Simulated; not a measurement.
## Screening in LaTaN2O (C2/m)

Aim: the electronic dielectric constant of LaTaN2O (C2/m) by perturbation theory, a sum over states and the RPA step of G0W0.

Main program and level: unnamed code; linear response on LDA, plane waves, PAW.

Most raw output is cut from this account.

### 1. Starting point

It takes space group C2/m (No. 12, monoclinic). Conventional cell: a = 7.967 Å, b = 8.071 Å, c = 5.735 Å, α = 90.00°, β = 133.64°, γ = 90.00°. Nearest to La lie 7 N at 2.47 to 3.17 Å and 4 O at 2.60 to 3.24 Å. Nearest to Ta lie 2 O at 2.05 Å and 4 N at 2.08 Å. Nearest to N lie 2 Ta at 2.08 Å and 4 La at 2.71 to 2.97 Å. Nearest to N lie 2 Ta at 2.08 Å and 3 La at 2.47 to 3.17 Å. Nearest to O lie 2 Ta at 2.05 Å and 4 La at 2.60 to 3.24 Å. Farther neighbours and most contacts between anions are not listed.

As a file:

```
La Ta N O
1.0
     3.98345   -4.03540    0.00000
     3.98345    4.03540    0.00000
    -3.95767    0.00000    4.15007
La Ta N O
2 2 4 2
Direct
  0.24957 0.24957 0.50691
  0.75043 0.75043 0.49309
  0.00000 0.50000 0.00000
  0.50000 0.00000 0.00000
  0.23120 0.76880 0.50000
  0.32555 0.32555 0.03148
  0.76880 0.23120 0.50000
  0.67445 0.67445 0.96852
  0.81089 0.18911 0.00000
  0.18911 0.81089 0.00000
```

The cell and positions are those that the Materials Project relaxed with its own functionals (PBE, PBE+U or r2SCAN), kept fixed. Spin-orbit coupling is left out unless a step names it. The default PAW set here is soft_2. Its files were made with PBE.

### 2. Response to a homogeneous field

ε∞ sets how strongly the crystal screens. Perturbation theory gives it with local fields and without a sum over empty bands.

This step: dielectric response by perturbation theory, LDA, plane waves, PAW.

Input file input.yaml:

```yaml
crystal:
  lattice:
    - [3.983451, -4.035399, 0.0]
    - [3.983451, 4.035399, 0.0]
    - [-3.95767, 0.0, 4.150066]
  atoms:
    - { symbol: La, position: [0.249566, 0.249566, 0.506906] }
    - { symbol: La, position: [0.750434, 0.750434, 0.493094] }
    - { symbol: Ta, position: [0.0, 0.5, 0.0] }
    - { symbol: Ta, position: [0.5, 0.0, 0.0] }
    - { symbol: "N", position: [0.2312, 0.7688, 0.5] }
    - { symbol: "N", position: [0.325549, 0.325549, 0.031479] }
    - { symbol: "N", position: [0.7688, 0.2312, 0.5] }
    - { symbol: "N", position: [0.674451, 0.674451, 0.968521] }
    - { symbol: O, position: [0.810894, 0.189106, 0.0] }
    - { symbol: O, position: [0.189106, 0.810894, 0.0] }
kpoints:
  mp_grid: { grid: [4, 4, 6] }
hamiltonian:
  xc: lda
scf:
  occupations: { method: fixed }
dielectric: {}
```

Command:

```bash
$ dft run input.yaml --threads 3 --pin off --max-ram 92160MiB --backend cuda --events-out ev --progress --plain --runs-dir out --devices 1 --max-vram 13GiB
```

Run time: 1.8 min. Hardware: 1 × NVIDIA H100 80GB HBM3 (shared by 6 runs) with 3 threads of AMD EPYC 7R13 (Zen 3), shared host; peak memory 5.7 GiB; 2.9 min of CPU time.

This step gave:

```yaml
stated_error_of_eps_infinity: 0.075
```

One over ε∞ averages 0.09, well under the quarter of exact exchange in PBE0, which by this rule of thumb may open the gap too far.

High-frequency dielectric tensor:

```
 8.54  0.00  0.20
 0.00 14.42  0.00
 0.20  0.00 13.79
```

Born effective charge (e), principal values of the symmetric part by kind of site:

```
atom  atoms with these values    low  middle   high   mean
 La1                        2   3.72    4.18   4.69   4.20
 Ta3                        2   6.60   10.87  11.52   9.66
  N5                        2  -7.98   -4.14  -3.04  -5.05
  N6                        2  -8.51   -4.17  -2.86  -5.18
  O9                        2  -5.38   -3.00  -2.49  -3.62
```

In full for La1:

```
4.63 0.00 0.16
0.00 3.72 0.00
0.15 0.00 4.24
```

### 3. Independent-particle spectrum

The independent-particle spectrum shows where the oscillator strength lies, before excitons and local fields.

This step: independent-particle optics on LDA, plane waves, PAW.

Changes to input.yaml since step 2:

```diff
@@ -17,3 +17,3 @@
 kpoints:
-  mp_grid: { grid: [4, 4, 6] }
+  mp_grid: { grid: [6, 6, 6] }
 hamiltonian:
@@ -22,2 +22,4 @@
   occupations: { method: fixed }
-dielectric: {}
+  n_extra_bands: 91
+output:
+  optics: { e_range: [0, 25], de: 0.1, sigma: 0.2 }
```

Elapsed: 4.5 min, on 1 × NVIDIA H100 80GB HBM3 (shared by 6 runs) with 3 threads; peak memory 4.8 GiB.

This step gave:

| Property | Result |
| --- | --- |
| ε∞ without local fields (xx, yy, zz) | 8.870, 14.98, 14.28 |
| electrons in the f-sum (xx, yy, zz) | 66.61, 66.36, 66.44 |
| bands in the explicit sum (the static value is completed to all bands) | 131 |

The sum gives ε∞ = 8.87, 14.98 and 14.28 without local fields.

The ε₂ has structure finer than the step of the table below, so its rows give means over 1 eV, whole bins alone (the curve runs from 0 to 25 eV). Peaks (eV: height): xx 4.2: 9.51, 7.1: 9.57; yy 3.7: 11.7, 7.4: 6.70, 8.6: 7.07, 20.9: 3.06; zz 3.4: 13.1, 7.9: 9.61, 21.8: 3.25.

Independent particles, no local fields, Gaussian width 0.2 eV. Table of ε₂ by photon energy; means over each step:

```
photon energy (eV)     xx     yy     zz
                 1  0.380   5.04   3.30
                 2   2.16   8.60   9.42
                 3   3.92   10.1   11.8
                 4   8.25   10.3   9.18
                 5   7.55   7.48   6.06
                 6   6.74   5.01   5.02
                 7   8.87   6.15   7.98
                 8   7.23   5.91   8.59
                 9   4.42   6.26   5.54
                10   3.59   3.69   4.56
                11   2.91   2.57   2.64
                12   1.94   1.42   1.85
                13   1.63   1.13   1.01
                14   1.68   1.58   1.30
                15   1.67   1.61   1.58
                16   1.93   1.50   1.52
                17   2.08   1.79   1.49
                18   2.25   2.31   1.75
                19   2.28   2.18   1.62
                20   1.98   2.51   1.62
                21   2.41   2.86   2.54
                22   2.14   2.01   2.82
                23   1.26   1.14   1.20
                24  0.576  0.527  0.684
```

The loss function has structure finer than the step of the table below, so its rows give means over 1 eV, whole bins alone (the curve runs from 0 to 25 eV). Peaks (eV: height): xx 12.5: 0.637; yy 12.8: 0.935; zz 13.3: 1.13.

Independent particles, no local fields, Gaussian width 0.2 eV. Table of loss function by photon energy; means over each step:

```
photon energy (eV)       xx      yy      zz
                 1  0.00362  0.0174  0.0102
                 2   0.0206  0.0401  0.0351
                 3   0.0303  0.0569  0.0558
                 4   0.0568  0.0866   0.105
                 5   0.0952   0.137   0.142
                 6    0.100   0.166   0.122
                 7    0.101   0.138  0.0996
                 8    0.136   0.162   0.114
                 9    0.218   0.155   0.169
                10    0.264   0.232   0.190
                11    0.338   0.318   0.267
                12    0.496   0.608   0.382
                13    0.589   0.776   0.865
                14    0.525   0.507   0.666
                15    0.477   0.502   0.566
                16    0.417   0.490   0.591
                17    0.404   0.358   0.530
                18    0.396   0.365   0.498
                19    0.435   0.416   0.555
                20    0.487   0.371   0.460
                21    0.409   0.339   0.352
                22    0.430   0.407   0.309
                23    0.431   0.436   0.461
                24    0.992    1.03   0.928
```

Independent particles, no local fields, Gaussian width 0.2 eV. Table of ε₁ by photon energy:

```
photon energy (eV)       xx      yy      zz
                 0     8.83    14.9    14.2
                 1     9.64    16.3    18.5
                 2     9.91    11.4    13.6
                 3     10.5    8.71    8.70
                 4     9.32    2.76    2.18
                 5     4.88   0.158    3.01
                 6     4.91    2.39    4.09
                 7     2.95    2.57    3.91
                 8   -0.953    1.20  -0.306
                 9   -0.775  -0.735   -1.59
                10    -1.18   -1.56   -1.54
                11    0.130   -1.24   -1.74
                12   -0.570  -0.698   -1.34
                13    0.353   0.418  -0.383
                14    0.584   0.759   0.663
                15    0.845   0.670   0.523
                16    0.993   0.815   0.433
                17    0.943    1.38   0.799
                18    0.831   0.978   0.614
                19    0.220   0.628   0.538
                20    0.441   0.721    1.02
                21  -0.0201  -0.312   0.926
                22   -0.551  -0.940  -0.931
                23    -1.22   -1.21   -1.10
                24   -0.489  -0.518  -0.561
                25   -0.169  -0.157  -0.181
```

### 4. RPA screening from the G0W0 run

G0W0 replaces the xc potential by the self-energy, built once from these orbitals. Only a window of levels is corrected, while the sums run over the empty bands that the input names.

This step: G0W0 on LDA, plane waves, PAW.

Changes to input.yaml since step 3:

```diff
@@ -17,3 +17,3 @@
 kpoints:
-  mp_grid: { grid: [6, 6, 6] }
+  mp_grid: { grid: [4, 4, 4] }
 hamiltonian:
@@ -22,4 +22,7 @@
   occupations: { method: fixed }
-  n_extra_bands: 91
-output:
-  optics: { e_range: [0, 25], de: 0.1, sigma: 0.2 }
+gw:
+  n_empty_bands: 731
+  ecut_chi: 180.0
+  qp_bands: [v3, c3]
+  qp_kpoints: band_edges
+  screening: { model: contour_deformation }
```

It took 2.3 min on 1 × NVIDIA H100 80GB HBM3 (shared by 6 runs) with 3 threads; peak memory 4.2 GiB; 4.2 min of CPU time.

Numbers from this step:

```
bands summed                                 : 771
RPA ε∞ on this mesh (eigenvalues)            : 8.709, 16.66, 21.39
plane waves in the screening matrix          : 733
G0W0 gap on the mesh                         : 1.397 eV
k of the valence top                         : -0.5, -0.5, -0.5
k of the conduction bottom                   : 0, 0, 0
starting gap on the mesh                     : 0.5775 eV
least direct G0W0 gap on the computed points : 1.406 eV
```

The gap on the mesh goes from 0.58 eV to 1.40 eV, a correction of +0.82 eV, though a band edge has moved to another state.

Mean over the mesh in bins of 0.25 1/Å. Table of static inverse dielectric function, diagonal by length of q+G:

```
length of q+G (Å⁻¹)  static inverse dielectric function, diagonal
               0.34                                         0.118
               0.49                                         0.148
               0.77                                         0.208
               1.22                                         0.333
               1.50                                         0.411
               1.75                                         0.478
               2.00                                         0.543
               2.51                                         0.654
               2.76                                         0.700
               3.01                                         0.739
               3.26                                         0.772
               3.75                                         0.825
               4.00                                         0.846
               4.25                                         0.866
               4.50                                         0.883
               5.00                                         0.914
               5.25                                         0.927
               5.50                                         0.939
               5.75                                         0.949
               6.25                                         0.965
               6.50                                         0.971
               6.75                                         0.976
```

### 5. The values together

Times are wall times on 1 × NVIDIA H100 80GB HBM3 (shared by 6 runs) with 3 threads of AMD EPYC 7R13 (Zen 3), shared host, good to a factor of about two.

```
                                          method                            mesh  ε∞, low  middle   high   mean     time
perturbation theory (local fields and xc kernel)  4×4×6 (response on 640 points)     8.53   13.80  14.42  12.25  1.8 min
               sum over states (no local fields)                           6×6×6     8.87   14.28  14.98  12.71  4.5 min
           RPA with local fields, on the GW mesh                           4×4×4     8.71   16.66  21.39  15.59  2.3 min
```

### 6. Results

```json
{
 "perturbation theory (local fields and xc kernel)": "8.53, 13.80, 14.42",
 "sum over states (no local fields)": "8.87, 14.28, 14.98",
 "RPA with local fields, on the GW mesh": "8.71, 16.66, 21.39"
}
```

In words: Mean Born effective charge: La1 4.20, Ta3 9.66, N5 -5.05, N6 -5.18, O9 -3.62 e. The most distinct maxima of the ε₂ (xx) lie at 4.2 and 7.1 eV, the highest at 7.1 eV. The loss function (xx) has a distinct peak at 12.5 eV. The sum without local fields gives 12.71 in the mean against 12.25 by perturbation theory; local fields lower ε∞ and the xc kernel gives part of it back, though the sum also carries the error of its own mesh. The RPA values on the 4×4×4 mesh average 1.27 times those of perturbation theory (means 15.59 and 12.25, which can hide unlike anisotropies). Without the xc kernel RPA should lie a little lower; it lies higher here. Perturbation theory sums its response on a denser mesh of its own, so the coarser sum of the GW run is the likely cause. LDA usually puts the gap too low, which tends to raise ε∞. Ions are clamped, so the lattice part of the static constant is not in these numbers.

[Paths, hosts, dates, memory and timing lines, banners, echoed tables and standing remarks are left out of the program output.]

[Logs are printed without paths, hosts, clocks, repeated set-up lines and the standing remarks that a program may print on its own settings, such as how far it seeks lower states.]

[Runs of the session that timed out or met a known fault of the program may be left out.]

[Cells called generated may have been cut or substituted from an entry of the Crystallography Open Database or the Materials Project.]

[Hosts, paths, dates, database ids (printed as entryN), source tags and the programs' standing remarks are cut or masked in the printed files.]
